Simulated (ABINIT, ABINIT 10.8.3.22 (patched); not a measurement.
# Completion of the band sum in GW: BP (P6_3mc)

Aim: few bands, with and without a completion of the sum over empty states, for BP (P6_3mc).

Calculated with ABINIT 10.8.3.22 (patched build); LDA and many-body steps on it, plane waves.

### Step 1. The starting structure

The structure is hexagonal, space group P6_3mc (No. 186). The conventional cell has a = 3.188 Å, b = 3.188 Å, c = 5.290 Å, α = 90.00°, β = 90.00°, γ = 120.00°. Nearest to B lie 4 P at 1.96 to 1.98 Å. Nearest to P lie 4 B at 1.96 to 1.98 Å. Farther neighbours are not listed.

The cell and positions are those that the Materials Project relaxed with its own functionals (PBE, PBE+U or r2SCAN), kept fixed. This is not the form that BP usually takes at ambient conditions.

### Step 2. Empty states on the mesh, 3×3×2 mesh, 61 bands

This step: ABINIT 10.8.3.22 (patched build); DFT, LDA, plane waves, norm-conserving pseudopotentials.

The sums over transitions need many empty states on a uniform mesh; this step solves for them.

Input file run.abi:

```
acell 3*1.0 Angstrom
rprim 
  3.188315636131 0.000000000018 0.000000000000
  -1.594157818081 2.761162336164 0.000000000000
  0.000000000000 0.000000000000 5.290073530000
ntypat 2
znucl 5 15
natom 4
typat 1 1 2 2
xred 
  0.666666666667 0.333333333333 0.500407340000
  0.333333333333 0.666666666667 0.000407340000
  0.666666666667 0.333333333333 0.874592660000
  0.333333333333 0.666666666667 0.374592660000
pp_dirpath "pseudos"
pseudos "B.upf, P.upf"
ecut 34
ngkpt 3 3 2
nshiftk 1
shiftk 0 0 0
kptopt 1
chksymbreak 0
iscf -2
irdden 1
istwfk *1
nband 61
nbdbuf 4
tolwfr 1e-09
nstep 60
prtvol 0
indata_prefix "in"
outdata_prefix "out"
tmpdata_prefix "tmp"
```

The run is started by

```console
$ abinit run.abi > log
```

Numbers of over 12 decimals in the logs are rounded to 6 here.

Log:

```text
.Version 10.8.3.22 of ABINIT. v10.8.2 released Aug 2026.

 Symmetries : space group P6_3 m c (#186); Bravais hP (primitive hexag.)
[... echo of the input left out ...]
== DATASET  1 ==================================================================
-   mpi_nproc: 1, omp_nthreads: -1 (-1 if OMP is not activated)

--- !DatasetInfo
iteration_state: {dtset: 1, }
dimensions: {natom: 4, nkpt: 6, mband: 61, nsppol: 1, nspinor: 1, nspden: 1, mpw: 2994, }
cutoff_energies: {ecut:  34.0, pawecutdg:  -1.0, }
[...]
1.53774    1.53774    1.65910    1.65910    1.72045    1.72045    1.83988    1.83988
   1.87549    1.87637    1.97467    1.99807    1.99807    2.07131    2.07131    2.09222
   2.13332    2.13332    2.19532    2.19994    2.20024
 prteigrs : prtvol=0 or 1, do not print more k-points.

== END DATASET(S) ==============================================================
================================================================================

 -outvars: echo values of variables after computation  --------
            nband          61
             nkpt           6
          spgroup         186
 [... the other variables as echoed above ...]

 Calculation completed.
```

It took 21 s on 1 MPI rank of Arm Neoverse V2, shared host; peak memory 0.07 GiB.

This step gave:

```
gap                                                           : 0.9249 eV
k of the valence top                                          : 0, 0, 0
k of the conduction bottom                                    : 0.3333, 0.3333, 0
least direct gap                                              : 2.730 eV
k points computed                                             : 6
lowest point of the top converged band, above the valence top : 45.82 eV
```

On this mesh the gap is 0.925 eV.

The density comes from a self-consistent run that is not shown.

### Step 3. Screening, 3×3×2 mesh, 57 bands, screening to 122.5 eV

The RPA dielectric matrix is built and inverted for each q.

This step: RPA screening on LDA, plane waves, norm-conserving pseudopotentials.

run.abi: that of step 2 with these lines changed.

```diff
@@ -22,10 +22,11 @@
 chksymbreak 0
-iscf -2
-irdden 1
 istwfk *1
-nband 61
-nbdbuf 4
-tolwfr 1e-09
-nstep 60
-prtvol 0
+occopt 1
+irdwfk 1
+optdriver 3
+nband 57
+ecuteps 4.5
+inclvkb 2
+awtr 1
+symchi 1
 indata_prefix "in"
```

The run is started by

```console
$ abinit run.abi > log
```

Log:

```text
.Version 10.8.3.22 of ABINIT. v10.8.2 released Aug 2026.

 Symmetries : space group P6_3 m c (#186); Bravais hP (primitive hexag.)
[... echo of the input left out ...]
== DATASET  1 ==================================================================
-   mpi_nproc: 1, omp_nthreads: -1 (-1 if OMP is not activated)

--- !DatasetInfo
iteration_state: {dtset: 1, }
dimensions: {natom: 4, nkpt: 6, mband: 57, nsppol: 1, nspinor: 1, nspden: 1, mpw: 2994, }
cutoff_energies: {ecut:  34.0, pawecutdg:  -1.0, }
electrons: {nelect:   1.60000000E+01, charge:   0.00000000E+00, occopt:   1.00000000E+00, tsmear:   1.00000000E-02, }

 SCREENING: Calculation of the susceptibility and dielectric matrices

 Based on a program developped by R.W. Godby, V. Olevano, G. Onida, and L. Reining.
 Incorporated in ABINIT by V. Olevano, G.-M. Rignanese, and M. Torrent.
.Using double precision arithmetic ; gwpc =  8

[... cell and pseudopotentials left out ...]
--------------------------------------------------------------------------------

 ==== K-mesh for the wavefunctions ====
 Number of points in the irreducible wedge :     6
[... list of points left out ...]
 Together with 12 symmetry operations and time-reversal symmetry
 yields    18 points in the full Brillouin Zone.

 ==== Q-mesh for the screening function ====
 Number of points in the irreducible wedge :     6
[... list of points left out ...]
 Together with 12 symmetry operations and time-reversal symmetry
 yields    18 points in the full Brillouin Zone.

 setmesh: FFT mesh size selected  =    20x   20x   36
          total number of points  =        14400

 vcoul_init : cutoff-mode = AUXILIARY_FUNCTION
 q-points for optical limit:   1
     1)      0.000010    0.000020    0.000030

- screening: taking advantage of time-reversal symmetry
- Maximum band index for partially occupied states nbvw = 8
- Remaining bands to be divided among processors   nbcw = 49
- Number of bands treated by each node ~49

 Number of electrons calculated from density =   16.0000; Expected =   16.0000
 average of density, n =  0.050911
 r_s =    1.6738
 omega_plasma =   21.7651 [eV]

 calculating chi0 at frequencies [eV] :
  1    0.000000E+00    0.000000E+00
  2    0.000000E+00    2.176506E+01

--------------------------------------------------------------------------------
  q-point number  1        q = ( 0.000000, 0.000000, 0.000000) [r.l.u.]
--------------------------------------------------------------------------------
[... chi0 elements left out ...]
 For q-point:  0.000010 0.000020 0.000030
  dielectric constant =  12.9286
  dielectric constant without local fields =  14.2844

  Average fulfillment of the sum rule on Im[epsilon] for q-point    1 :     69.45  [%]
[... wings left out ...]
  q-point number  2        q = ( 0.333333, 0.000000, 0.000000) [r.l.u.]
--------------------------------------------------------------------------------
[... chi0 elements left out ...]
  Average fulfillment of the sum rule on Im[epsilon] for q-point    2 :     76.50  [%]

 [... 4 further q-points ...]
```

It took 7.9 s on 1 MPI rank; peak memory 0.15 GiB.

Numbers from this step:

```
ε∞ with local fields, on this mesh, along the program's q direction : 12.93
the same without local fields                                       : 14.28
plasma frequency                                                    : 21.77 eV
plane waves in the screening matrix                                 : 135
```

Local fields lower ε∞ by 9 %. On a Γ-centred mesh this coarse the value itself is usually too large, while a short band sum pulls it down.

### Step 4. 57 bands

The self-energy is evaluated for the states that the input lists, and the levels follow from it, in one-shot runs by the linearised quasiparticle equation.

This step: G0W0 on LDA, plane waves, norm-conserving pseudopotentials.

run.abi: that of step 3 with these lines changed.

```diff
@@ -25,8 +25,17 @@
 irdwfk 1
-optdriver 3
+optdriver 4
 nband 57
+gwcalctyp 0
+ecutsigx 34
+symsigma 1
+nkptgw 2
+kptgw 
+  0.0000000000 0.0000000000 0.0000000000
+  0.3333333333 0.3333333333 0.0000000000
+bdgw 
+  7 10
+  6 11
 ecuteps 4.5
-inclvkb 2
-awtr 1
-symchi 1
+irdscr 1
+ppmodel 1
 indata_prefix "in"
```

The run is started by

```console
$ abinit run.abi > log
```

Log:

```text
.Version 10.8.3.22 of ABINIT. v10.8.2 released Aug 2026.

 Symmetries : space group P6_3 m c (#186); Bravais hP (primitive hexag.)
[... echo of the input left out ...]
== DATASET  1 ==================================================================
-   mpi_nproc: 1, omp_nthreads: -1 (-1 if OMP is not activated)

--- !DatasetInfo
iteration_state: {dtset: 1, }
dimensions: {natom: 4, nkpt: 6, mband: 57, nsppol: 1, nspinor: 1, nspden: 1, mpw: 2994, }
cutoff_energies: {ecut:  34.0, pawecutdg:  -1.0, }
electrons: {nelect:   1.60000000E+01, charge:   0.00000000E+00, occopt:   1.00000000E+00, tsmear:   1.00000000E-02, }

 SIGMA: Calculation of the GW corrections

 Based on a program developped by R.W. Godby, V. Olevano, G. Onida, and L. Reining.
 Incorporated in ABINIT by V. Olevano, G.-M. Rignanese, and M. Torrent.
.Using double precision arithmetic ; gwpc =  8

[... cell and pseudopotentials left out ...]
--------------------------------------------------------------------------------

 ==== K-mesh for the wavefunctions ====
 Number of points in the irreducible wedge :     6
[... list of points left out ...]
 Together with 12 symmetry operations and time-reversal symmetry
 yields    18 points in the full Brillouin Zone.

 ==== Q-mesh for screening function ====
 Number of points in the irreducible wedge :     6
[... list of points left out ...]
 Together with 12 symmetry operations and time-reversal symmetry
 yields    18 points in the full Brillouin Zone.

 vcoul_init : cutoff-mode = AUXILIARY_FUNCTION
 q-points for optical limit:   1
     1)      0.000010    0.000020    0.000030
 setmesh: FFT mesh size selected  =    27x   27x   54
          total number of points  =        39366

 Number of electrons calculated from density =   16.0000; Expected =   16.0000
 average of density, n =  0.050911
 r_s =    1.6738
 omega_plasma =   21.7651 [eV]

 === KS Band Gaps ===
  >>>> For spin  1
   Minimum direct gap =   2.7295 [eV], located at k-point      :   0.0000  0.0000  0.0000
   Fundamental gap    =   0.9250 [eV], Top of valence bands at :   0.0000  0.0000  0.0000
                                       Bottom of conduction at :   0.3333  0.3333  0.0000
 SIGMA fundamental parameters:
 PLASMON POLE MODEL  1
 number of plane-waves for SigmaX                 2973
 number of plane-waves for SigmaC and W            135
 number of plane-waves for wavefunctions          2973
 number of bands                                    57
 number of independent spin polarizations            1
 number of spinorial components                      1
 number of k-points in IBZ                           6
 number of q-points in IBZ                           6
 number of symmetry operations                      12
 number of k-points in BZ                           18
 number of q-points in BZ                           18
 number of frequencies for dSigma/dE                 9
 frequency step for dSigma/dE [eV]                0.25
 number of omega for Sigma on real axis              0
 max omega for Sigma on real axis  [eV]           0.00
 zcut for avoiding poles [eV]                     0.10

 EPSILON^-1 parameters (SCR file):
 dimension of the eps^-1 matrix on file            135
 dimension of the eps^-1 matrix used               135
 number of plane-waves for wavefunctions          2973
 number of bands                                    57
 number of q-points in IBZ                           6
 number of frequencies                               2
 number of real frequencies                          1
 number of imag frequencies                          1

 matrix elements of self-energy operator (all in [eV])

 Perturbative Calculation

--- !SelfEnergy_ee
iteration_state: {dtset: 1, }
kpoint     : [   0.000,    0.000,    0.000, ]
spin       : 1
KS_gap     :    2.730
QP_gap     :    3.545
Delta_QP_KS:    0.815
data: !SigmaeeData |
     Band     E0 <VxcDFT>   SigX SigC(E0)      Z dSigC/dE  Sig(E)    E-E0       E
        7   7.603 -13.385 -15.355   1.912   0.796  -0.255 -13.431  -0.046   7.557
        8   7.603 -13.385 -15.355   1.912   0.796  -0.255 -13.431  -0.046   7.557
        9  10.332 -11.841  -6.800  -4.079   0.800  -0.250 -11.071   0.770  11.102
       10  10.332 -11.841  -6.800  -4.079   0.800  -0.250 -11.071   0.770  11.102

--- !SelfEnergy_ee
iteration_state: {dtset: 1, }
kpoint     : [   0.333,    0.333,    0.000, ]
spin       : 1
KS_gap     :    5.738
QP_gap     :    6.631
Delta_QP_KS:    0.893
data: !SigmaeeData |
     Band     E0 <VxcDFT>   SigX SigC(E0)      Z dSigC/dE  Sig(E)    E-E0       E
        6   2.580 -12.132 -15.354   2.971   0.781  -0.280 -12.328  -0.196   2.384
        7   2.580 -12.132 -15.354   2.971   0.781  -0.280 -12.328  -0.196   2.384
        8   2.790 -12.129 -15.324   2.890   0.781  -0.280 -12.367  -0.238   2.551
        9   8.528 -10.277  -5.701  -3.775   0.818  -0.223  -9.622   0.655   9.183
       10  14.875 -12.471  -5.829  -5.359   0.776  -0.289 -11.476   0.995  15.871
       11  14.875 -12.471  -5.829  -5.359   0.776  -0.289 -11.476   0.995  15.871

== END DATASET(S) ==============================================================
================================================================================

 -outvars: echo values of variables after computation  --------
           etotal      0.0000000000E+00
            nband          57
             nkpt           6
          spgroup         186
 [... the other variables as echoed above ...]

 Calculation completed.
```

Run time: 5 s. Hardware: 1 MPI rank; peak memory 0.15 GiB.

Numbers from this step:

* G0W0 gap on the points computed: 1.626 eV
* starting gap on the mesh: 0.9249 eV
* k of the valence top: 0, 0, 0
* k of the conduction bottom: 0.3333, 0.3333, 0
* Z at the valence top: 0.796
* Z at the conduction bottom: 0.818
* least direct G0W0 gap on the computed points: 3.545 eV

The gap on the mesh goes from 0.92 eV to 1.63 eV, a correction of +0.70 eV.

### Step 5. Screening, 3×3×2 mesh, 16 bands, screening to 122.5 eV

This step: RPA screening on LDA, plane waves, norm-conserving pseudopotentials.

run.abi: that of step 4 with these lines changed.

```diff
@@ -25,17 +25,8 @@
 irdwfk 1
-optdriver 4
-nband 57
-gwcalctyp 0
-ecutsigx 34
-symsigma 1
-nkptgw 2
-kptgw 
-  0.0000000000 0.0000000000 0.0000000000
-  0.3333333333 0.3333333333 0.0000000000
-bdgw 
-  7 10
-  6 11
+optdriver 3
+nband 16
 ecuteps 4.5
-irdscr 1
-ppmodel 1
+inclvkb 2
+awtr 1
+symchi 1
 indata_prefix "in"
```

The run is started by

```console
$ abinit run.abi > log
```

Log:

```text
.Version 10.8.3.22 of ABINIT. v10.8.2 released Aug 2026.

 Symmetries : space group P6_3 m c (#186); Bravais hP (primitive hexag.)
[... echo of the input left out ...]
== DATASET  1 ==================================================================
-   mpi_nproc: 1, omp_nthreads: -1 (-1 if OMP is not activated)

--- !DatasetInfo
iteration_state: {dtset: 1, }
dimensions: {natom: 4, nkpt: 6, mband: 16, nsppol: 1, nspinor: 1, nspden: 1, mpw: 2994, }
cutoff_energies: {ecut:  34.0, pawecutdg:  -1.0, }
electrons: {nelect:   1.60000000E+01, charge:   0.00000000E+00, occopt:   1.00000000E+00, tsmear:   1.00000000E-02, }

 SCREENING: Calculation of the susceptibility and dielectric matrices

 Based on a program developped by R.W. Godby, V. Olevano, G. Onida, and L. Reining.
 Incorporated in ABINIT by V. Olevano, G.-M. Rignanese, and M. Torrent.
.Using double precision arithmetic ; gwpc =  8

[... cell and pseudopotentials left out ...]
--------------------------------------------------------------------------------

 ==== K-mesh for the wavefunctions ====
 Number of points in the irreducible wedge :     6
[... list of points left out ...]
 Together with 12 symmetry operations and time-reversal symmetry
 yields    18 points in the full Brillouin Zone.

 ==== Q-mesh for the screening function ====
 Number of points in the irreducible wedge :     6
[... list of points left out ...]
 Together with 12 symmetry operations and time-reversal symmetry
 yields    18 points in the full Brillouin Zone.

 setmesh: FFT mesh size selected  =    20x   20x   36
          total number of points  =        14400

 vcoul_init : cutoff-mode = AUXILIARY_FUNCTION
 q-points for optical limit:   1
     1)      0.000010    0.000020    0.000030

- screening: taking advantage of time-reversal symmetry
- Maximum band index for partially occupied states nbvw = 8
- Remaining bands to be divided among processors   nbcw = 8
- Number of bands treated by each node ~8

 Number of electrons calculated from density =   16.0000; Expected =   16.0000
 average of density, n =  0.050911
 r_s =    1.6738
 omega_plasma =   21.7651 [eV]

 calculating chi0 at frequencies [eV] :
  1    0.000000E+00    0.000000E+00
  2    0.000000E+00    2.176506E+01

--------------------------------------------------------------------------------
  q-point number  1        q = ( 0.000000, 0.000000, 0.000000) [r.l.u.]
--------------------------------------------------------------------------------
[... chi0 elements left out ...]
 For q-point:  0.000010 0.000020 0.000030
  dielectric constant =  12.7607
  dielectric constant without local fields =  14.0831

  Average fulfillment of the sum rule on Im[epsilon] for q-point    1 :     25.80  [%]
[... wings left out ...]
  q-point number  2        q = ( 0.333333, 0.000000, 0.000000) [r.l.u.]
--------------------------------------------------------------------------------
[... chi0 elements left out ...]
  Average fulfillment of the sum rule on Im[epsilon] for q-point    2 :     35.36  [%]

 [... 4 further q-points ...]
```

Wall time 2.6 s (1 MPI rank); peak memory 0.11 GiB.

Numbers from this step:

```yaml
eps_infinity_with_local_fields_on_this_mesh_along_the_program_s_q_direction: 12.76
the_same_without_local_fields: 14.08
plasma_frequency: 21.77 eV
plane_waves_in_the_screening_matrix: 135
```

(Part 1 of 2 ends here.)

[Paths, hosts, dates, memory and timing lines, banners, echoed tables and standing remarks are left out of the program output.]

[Logs are printed without paths, hosts, clocks, repeated set-up lines and the standing remarks that a program may print on its own settings, such as how far it seeks lower states.]

[Runs of the session that timed out or met a known fault of the program may be left out.]

[Hosts, paths, dates, database ids (printed as entryN), source tags and the programs' standing remarks are cut or masked in the printed files.]

[G0W0 gaps are taken among the corrected bands and points alone; a level outside them can change the order at an edge.]

[Where the unnamed code stands beside ABINIT at settings called matched, ABINIT's density can come from a denser mesh and the files from another edition; pairs whose starting gaps differed by over 0.03 eV were left out, so agreement reads better than it is.]
